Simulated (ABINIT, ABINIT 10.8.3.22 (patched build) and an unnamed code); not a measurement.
**Do two plane-wave codes agree on Ca2H6Os (Fm-3m)?**

At matched settings, how closely do two programs agree for Ca2H6Os (Fm-3m)?

Main program and level: ABINIT 10.8.3.22 (patched build) and the unnamed code; PBEsol and many-body steps on it, plane waves.

## 1. The structure

It takes space group Fm-3m (No. 225, cubic). The conventional cell has a = 7.230 Å, b = 7.230 Å, c = 7.230 Å, α = 90.00°, β = 90.00°, γ = 90.00°. Ca has 12 H at 2.56 Å nearest. H has 1 Os at 1.71 Å and 4 H at 2.42 Å and 4 Ca at 2.56 Å nearest. Nearest to Os lie 6 H at 1.71 Å. Farther neighbours are not listed.

The cell and positions are those that the Materials Project relaxed with its own functionals (PBE, PBE+U or r2SCAN), kept fixed. Spin-orbit coupling is left out unless a step names it.

## 2. Empty states on the mesh, 2×2×2 mesh, 190 bands

This step: ABINIT 10.8.3.22 (patched build); DFT, PBEsol, plane waves, norm-conserving pseudopotentials.

The sums over transitions need many empty states on a uniform mesh; this step solves for them.

The input, run.abi:

```
acell 3*1.0 Angstrom
rprim 
  0.000000000000 3.614821300000 3.614821300000
  3.614821300000 0.000000000000 3.614821300000
  3.614821300000 3.614821300000 0.000000000000
ntypat 3
znucl 20 1 76
natom 9
typat 1 1 2 2 2 2 2 2 3
xred 
  0.250000000000 0.250000000000 0.250000000000
  0.750000000000 0.750000000000 0.750000000000
  0.762819760000 0.237180240000 0.237180240000
  0.237180240000 0.762819760000 0.762819760000
  0.237180240000 0.762819760000 0.237180240000
  0.762819760000 0.237180240000 0.762819760000
  0.237180240000 0.237180240000 0.762819760000
  0.762819760000 0.762819760000 0.237180240000
  0.000000000000 0.000000000000 0.000000000000
pp_dirpath "pseudos"
pseudos "Ca.upf, H.upf, Os.upf"
ecut 33
ngkpt 2 2 2
nshiftk 1
shiftk 0 0 0
kptopt 1
chksymbreak 0
iscf -2
irdden 1
istwfk *1
nband 190
nbdbuf 16
tolwfr 1e-09
nstep 60
prtvol 0
indata_prefix "in"
outdata_prefix "out"
tmpdata_prefix "tmp"
```

On the command line:

```
abinit run.abi > log
```

Numbers of over 12 decimals in the logs are rounded to 6 here.

The program printed:

```text
.Version 10.8.3.22 of ABINIT. v10.8.2 released Aug 2026.

 Symmetries : space group Fm -3 m (#225); Bravais cF (face-center cubic)
[... echo of the input left out ...]
== DATASET  1 ==================================================================
-   mpi_nproc: 1, omp_nthreads: -1 (-1 if OMP is not activated)

--- !DatasetInfo
iteration_state: {dtset: 1, }
dimensions: {natom: 9, nkpt: 3, mband: 190, nsppol: 1, nspinor: 1, nspden: 1, mpw: 5817, }
cutoff_energies: {ecut:  33.0, pawecutdg:  -1.0, }
[...]
2.69139    2.69139    2.69139    2.72850    2.72850    2.72850    2.73674    2.73674
   2.73674    2.89049    2.89049    2.89050    2.90652    2.90653    2.90653    2.94158
   2.94176    2.94229    2.96615    2.96661    2.97020    2.97800
 prteigrs : prtvol=0 or 1, do not print more k-points.

== END DATASET(S) ==============================================================
================================================================================

 -outvars: echo values of variables after computation  --------
            nband         190
             nkpt           3
          spgroup         225
 [... the other variables as echoed above ...]

 Calculation completed.
```

Elapsed: 2.7 min, on 1 MPI rank of Intel Xeon Platinum 8559C (Emerald Rapids), shared host; peak memory 0.13 GiB.

Numbers from this step:

```yaml
gap: 2.604 eV
k_of_the_valence_top: 0.5, 0.5, 0
k_of_the_conduction_bottom: 0.5, 0.5, 0
least_direct_gap: 2.604 eV
k_points_computed: 3
lowest_point_of_the_top_converged_band_above_the_valence_top: 69.6299 eV
```

On this mesh the gap is 2.604 eV.

The density comes from a self-consistent run that is not shown.

## 3. Screening, 2×2×2 mesh, 83 bands, screening to 114.3 eV

The RPA dielectric matrix is built and inverted for each q.

This step: RPA screening on PBEsol, plane waves, norm-conserving pseudopotentials.

Changes to run.abi since step 2:

```diff
@@ -27,10 +27,11 @@
 chksymbreak 0
-iscf -2
-irdden 1
 istwfk *1
-nband 190
-nbdbuf 16
-tolwfr 1e-09
-nstep 60
-prtvol 0
+occopt 1
+irdwfk 1
+optdriver 3
+nband 83
+ecuteps 4.2
+inclvkb 2
+awtr 1
+symchi 1
 indata_prefix "in"
```

On the command line:

```
abinit run.abi > log
```

The program printed:

```text
.Version 10.8.3.22 of ABINIT. v10.8.2 released Aug 2026.

 Symmetries : space group Fm -3 m (#225); Bravais cF (face-center cubic)
[... echo of the input left out ...]
== DATASET  1 ==================================================================
-   mpi_nproc: 1, omp_nthreads: -1 (-1 if OMP is not activated)

--- !DatasetInfo
iteration_state: {dtset: 1, }
dimensions: {natom: 9, nkpt: 3, mband: 83, nsppol: 1, nspinor: 1, nspden: 1, mpw: 5817, }
cutoff_energies: {ecut:  33.0, pawecutdg:  -1.0, }
electrons: {nelect:   4.20000000E+01, charge:   0.00000000E+00, occopt:   1.00000000E+00, tsmear:   1.00000000E-02, }

 SCREENING: Calculation of the susceptibility and dielectric matrices

 Based on a program developped by R.W. Godby, V. Olevano, G. Onida, and L. Reining.
 Incorporated in ABINIT by V. Olevano, G.-M. Rignanese, and M. Torrent.
.Using double precision arithmetic ; gwpc =  8

[... cell and pseudopotentials left out ...]
--------------------------------------------------------------------------------

 ==== K-mesh for the wavefunctions ====
 Number of points in the irreducible wedge :     3
[... list of points left out ...]
 Together with 48 symmetry operations and time-reversal symmetry
 yields     8 points in the full Brillouin Zone.

 ==== Q-mesh for the screening function ====
 Number of points in the irreducible wedge :     3
[... list of points left out ...]
 Together with 48 symmetry operations and time-reversal symmetry
 yields     8 points in the full Brillouin Zone.

 setmesh: FFT mesh size selected  =    36x   36x   36
          total number of points  =        46656

 vcoul_init : cutoff-mode = AUXILIARY_FUNCTION
 q-points for optical limit:   1
     1)      0.000010    0.000020    0.000030

- screening: taking advantage of time-reversal symmetry
- Maximum band index for partially occupied states nbvw = 21
- Remaining bands to be divided among processors   nbcw = 62
- Number of bands treated by each node ~62

 Number of electrons calculated from density =   42.0000; Expected =   42.0000
 average of density, n =  0.065881
 r_s =    1.5360
 omega_plasma =   24.7592 [eV]

 calculating chi0 at frequencies [eV] :
  1    0.000000E+00    0.000000E+00
  2    0.000000E+00    2.475921E+01

--------------------------------------------------------------------------------
  q-point number  1        q = ( 0.000000, 0.000000, 0.000000) [r.l.u.]
--------------------------------------------------------------------------------
[... chi0 elements left out ...]
 For q-point:  0.000010 0.000020 0.000030
  dielectric constant =   4.7287
  dielectric constant without local fields =   5.7233

  Average fulfillment of the sum rule on Im[epsilon] for q-point    1 :     53.43  [%]
[... wings left out ...]
  q-point number  2        q = ( 0.500000, 0.000000, 0.000000) [r.l.u.]
--------------------------------------------------------------------------------
[... chi0 elements left out ...]
  Average fulfillment of the sum rule on Im[epsilon] for q-point    2 :     61.84  [%]

 [... 1 further q-points ...]
```

Wall time 32 s (1 MPI rank); peak memory 0.39 GiB.

Numbers from this step:

```
ε∞ with local fields, on this mesh, along the program's q direction : 4.729
the same without local fields                                       : 5.723
plasma frequency                                                    : 24.76 eV
plane waves in the screening matrix                                 : 259
```

Local fields lower ε∞ by 17 %. On a Γ-centred mesh this coarse the value itself is usually too large, while a short band sum pulls it down.

## 4. ABINIT, norm-conserving, Godby-Needs plasmon pole

The self-energy is evaluated for the states that the input lists, and the levels follow from it, in one-shot runs by the linearised quasiparticle equation.

This step: G0W0 on PBEsol, plane waves, norm-conserving pseudopotentials.

Changes to run.abi since step 3:

```diff
@@ -30,8 +30,17 @@
 irdwfk 1
-optdriver 3
+optdriver 4
 nband 83
+gwcalctyp 0
+ecutsigx 33
+symsigma 1
+nkptgw 2
+kptgw 
+  0.5000000000 0.5000000000 0.0000000000
+  0.0000000000 0.0000000000 0.0000000000
+bdgw 
+  20 23
+  19 23
 ecuteps 4.2
-inclvkb 2
-awtr 1
-symchi 1
+irdscr 1
+ppmodel 1
 indata_prefix "in"
```

On the command line:

```
abinit run.abi > log
```

The program printed:

```text
.Version 10.8.3.22 of ABINIT. v10.8.2 released Aug 2026.

 Symmetries : space group Fm -3 m (#225); Bravais cF (face-center cubic)
[... echo of the input left out ...]
== DATASET  1 ==================================================================
-   mpi_nproc: 1, omp_nthreads: -1 (-1 if OMP is not activated)

--- !DatasetInfo
iteration_state: {dtset: 1, }
dimensions: {natom: 9, nkpt: 3, mband: 83, nsppol: 1, nspinor: 1, nspden: 1, mpw: 5817, }
cutoff_energies: {ecut:  33.0, pawecutdg:  -1.0, }
electrons: {nelect:   4.20000000E+01, charge:   0.00000000E+00, occopt:   1.00000000E+00, tsmear:   1.00000000E-02, }

 SIGMA: Calculation of the GW corrections

 Based on a program developped by R.W. Godby, V. Olevano, G. Onida, and L. Reining.
 Incorporated in ABINIT by V. Olevano, G.-M. Rignanese, and M. Torrent.
.Using double precision arithmetic ; gwpc =  8

[... cell and pseudopotentials left out ...]
--------------------------------------------------------------------------------

 ==== K-mesh for the wavefunctions ====
 Number of points in the irreducible wedge :     3
[... list of points left out ...]
 Together with 48 symmetry operations and time-reversal symmetry
 yields     8 points in the full Brillouin Zone.

 ==== Q-mesh for screening function ====
 Number of points in the irreducible wedge :     3
[... list of points left out ...]
 Together with 48 symmetry operations and time-reversal symmetry
 yields     8 points in the full Brillouin Zone.

 vcoul_init : cutoff-mode = AUXILIARY_FUNCTION
 q-points for optical limit:   1
     1)      0.000010    0.000020    0.000030
 setmesh: FFT mesh size selected  =    50x   50x   50
          total number of points  =       125000

 Number of electrons calculated from density =   42.0000; Expected =   42.0000
 average of density, n =  0.065881
 r_s =    1.5360
 omega_plasma =   24.7592 [eV]

 === KS Band Gaps ===
  >>>> For spin  1
   Minimum direct gap =   2.6043 [eV], located at k-point      :   0.5000  0.5000  0.0000
   Fundamental gap    =   2.6043 [eV], Top of valence bands at :   0.5000  0.5000  0.0000
                                       Bottom of conduction at :   0.5000  0.5000  0.0000
 SIGMA fundamental parameters:
 PLASMON POLE MODEL  1
 number of plane-waves for SigmaX                 5817
 number of plane-waves for SigmaC and W            259
 number of plane-waves for wavefunctions          5817
 number of bands                                    83
 number of independent spin polarizations            1
 number of spinorial components                      1
 number of k-points in IBZ                           3
 number of q-points in IBZ                           3
 number of symmetry operations                      48
 number of k-points in BZ                            8
 number of q-points in BZ                            8
 number of frequencies for dSigma/dE                 9
 frequency step for dSigma/dE [eV]                0.25
 number of omega for Sigma on real axis              0
 max omega for Sigma on real axis  [eV]           0.00
 zcut for avoiding poles [eV]                     0.10

 EPSILON^-1 parameters (SCR file):
 dimension of the eps^-1 matrix on file            259
 dimension of the eps^-1 matrix used               259
 number of plane-waves for wavefunctions          5817
 number of bands                                    83
 number of q-points in IBZ                           3
 number of frequencies                               2
 number of real frequencies                          1
 number of imag frequencies                          1

 matrix elements of self-energy operator (all in [eV])

 Perturbative Calculation

--- !SelfEnergy_ee
iteration_state: {dtset: 1, }
kpoint     : [   0.500,    0.500,    0.000, ]
spin       : 1
KS_gap     :    2.604
QP_gap     :    3.834
Delta_QP_KS:    1.230
data: !SigmaeeData |
     Band     E0 <VxcDFT>   SigX SigC(E0)      Z dSigC/dE  Sig(E)    E-E0       E
       20   4.616 -17.054 -19.640   3.181   0.799  -0.252 -16.579   0.475   5.091
       21   4.616 -17.054 -19.640   3.181   0.799  -0.252 -16.579   0.475   5.091
       22   7.221 -13.746  -8.661  -3.030   0.829  -0.206 -12.042   1.705   8.925
       23   8.171 -12.329  -6.155  -3.738   0.831  -0.203 -10.304   2.025  10.196

--- !SelfEnergy_ee
iteration_state: {dtset: 1, }
kpoint     : [   0.000,    0.000,    0.000, ]
spin       : 1
KS_gap     :    4.543
QP_gap     :    6.528
Delta_QP_KS:    1.985
data: !SigmaeeData |
     Band     E0 <VxcDFT>   SigX SigC(E0)      Z dSigC/dE  Sig(E)    E-E0       E
       19   4.447 -16.649 -19.388   3.180   0.798  -0.252 -16.297   0.352   4.799
       20   4.447 -16.649 -19.388   3.180   0.798  -0.252 -16.297   0.352   4.799
       21   4.447 -16.649 -19.388   3.180   0.798  -0.252 -16.297   0.352   4.799
       22   8.990 -14.735  -8.063  -3.825   0.821  -0.218 -12.398   2.338  11.327
       23   8.990 -14.735  -8.063  -3.825   0.821  -0.218 -12.398   2.338  11.327

== END DATASET(S) ==============================================================
================================================================================

 -outvars: echo values of variables after computation  --------
           etotal      0.0000000000E+00
            nband          83
             nkpt           3
          spgroup         225
 [... the other variables as echoed above ...]

 Calculation completed.
```

The job ended after 16 s (1 MPI rank; peak memory 0.32 GiB).

This step gave:

| Quantity | Value |
| --- | --- |
| G0W0 gap on the points computed | 3.834 eV |
| starting gap on the mesh | 2.604 eV |
| k of the valence top | 0.5, 0.5, 0 |
| k of the conduction bottom | 0.5, 0.5, 0 |
| Z at the valence top | 0.799 |
| Z at the conduction bottom | 0.829 |
| least direct G0W0 gap on the computed points | 3.834 eV |

The gap on the mesh goes from 2.60 eV to 3.83 eV, a correction of +1.23 eV.

## 5. Screening, 2×2×2 mesh, 83 bands, screening to 114.3 eV

This step: RPA screening on PBEsol, plane waves, norm-conserving pseudopotentials.

Changes to run.abi since step 4:

```diff
@@ -30,17 +30,14 @@
 irdwfk 1
-optdriver 4
+optdriver 3
 nband 83
-gwcalctyp 0
-ecutsigx 33
-symsigma 1
-nkptgw 2
-kptgw 
-  0.5000000000 0.5000000000 0.0000000000
-  0.0000000000 0.0000000000 0.0000000000
-bdgw 
-  20 23
-  19 23
 ecuteps 4.2
-irdscr 1
-ppmodel 1
+inclvkb 2
+awtr 1
+symchi 1
+gwcalctyp 2
+nfreqre 16
+freqremax 40 eV
+nfreqim 8
+spmeth 1
+nomegasf 120
 indata_prefix "in"
```

On the command line:

```
abinit run.abi > log
```

The program printed:

```text
.Version 10.8.3.22 of ABINIT. v10.8.2 released Aug 2026.

 Symmetries : space group Fm -3 m (#225); Bravais cF (face-center cubic)
[... echo of the input left out ...]
== DATASET  1 ==================================================================
-   mpi_nproc: 1, omp_nthreads: -1 (-1 if OMP is not activated)

--- !DatasetInfo
iteration_state: {dtset: 1, }
dimensions: {natom: 9, nkpt: 3, mband: 83, nsppol: 1, nspinor: 1, nspden: 1, mpw: 5817, }
cutoff_energies: {ecut:  33.0, pawecutdg:  -1.0, }
electrons: {nelect:   4.20000000E+01, charge:   0.00000000E+00, occopt:   1.00000000E+00, tsmear:   1.00000000E-02, }

 SCREENING: Calculation of the susceptibility and dielectric matrices

 Based on a program developped by R.W. Godby, V. Olevano, G. Onida, and L. Reining.
 Incorporated in ABINIT by V. Olevano, G.-M. Rignanese, and M. Torrent.
.Using double precision arithmetic ; gwpc =  8

[... cell and pseudopotentials left out ...]
--------------------------------------------------------------------------------

 ==== K-mesh for the wavefunctions ====
 Number of points in the irreducible wedge :     3
[... list of points left out ...]
 Together with 48 symmetry operations and time-reversal symmetry
 yields     8 points in the full Brillouin Zone.

 ==== Q-mesh for the screening function ====
 Number of points in the irreducible wedge :     3
[... list of points left out ...]
 Together with 48 symmetry operations and time-reversal symmetry
 yields     8 points in the full Brillouin Zone.

 setmesh: FFT mesh size selected  =    36x   36x   36
          total number of points  =        46656

 vcoul_init : cutoff-mode = AUXILIARY_FUNCTION
 q-points for optical limit:   1
     1)      0.000010    0.000020    0.000030

- screening: taking advantage of time-reversal symmetry
- Maximum band index for partially occupied states nbvw = 21
- Remaining bands to be divided among processors   nbcw = 62
- Number of bands treated by each node ~62

 Number of electrons calculated from density =   42.0000; Expected =   42.0000
 average of density, n =  0.065881
 r_s =    1.5360
 omega_plasma =   24.7592 [eV]

 calculating chi0 at frequencies [eV] :
  1    0.000000E+00    0.000000E+00
  2    2.666667E+00    0.000000E+00
  3    5.333333E+00    0.000000E+00
[...]
23    0.000000E+00    6.305739E+01
 24    0.000000E+00    8.878549E+01

--------------------------------------------------------------------------------
  q-point number  1        q = ( 0.000000, 0.000000, 0.000000) [r.l.u.]
--------------------------------------------------------------------------------
[... chi0 elements left out ...]
  [... further frequencies ...]

 No. of calculated frequencies >  15, stop printing
 For q-point:  0.000010 0.000020 0.000030
  dielectric constant =   4.7583
  dielectric constant without local fields =   5.7655

  Average fulfillment of the sum rule on Im[epsilon] for q-point    1 :     53.43  [%]
[... wings left out ...]
  q-point number  2        q = ( 0.500000, 0.000000, 0.000000) [r.l.u.]
--------------------------------------------------------------------------------
[... chi0 elements left out ...]
  [... further frequencies ...]

 No. of calculated frequencies >  15, stop printing
  Average fulfillment of the sum rule on Im[epsilon] for q-point    2 :     61.84  [%]

 [... 1 further q-points ...]
```

It took 31 s on 1 MPI rank; peak memory 0.54 GiB.

Numbers from this step:

| Item | Value |
| --- | --- |
| ε∞ with local fields, on this mesh, along the program's q direction | 4.758 |
| the same without local fields | 5.766 |
| plasma frequency | 24.76 eV |
| plane waves in the screening matrix | 259 |

(Continued in part 2 of 3.)

[Paths, hosts, dates, memory and timing lines, banners, echoed tables and standing remarks are left out of the program output.]

[Logs are printed without paths, hosts, clocks, repeated set-up lines and the standing remarks that a program may print on its own settings, such as how far it seeks lower states.]

[Runs of the session that timed out or met a known fault of the program may be left out.]

[Hosts, paths, dates, database ids (printed as entryN), source tags and the programs' standing remarks are cut or masked in the printed files.]

[G0W0 gaps are taken among the corrected bands and points alone; a level outside them can change the order at an edge.]

[Where the unnamed code stands beside ABINIT at settings called matched, ABINIT's density can come from a denser mesh and the files from another edition; pairs whose starting gaps differed by over 0.03 eV were left out, so agreement reads better than it is.]
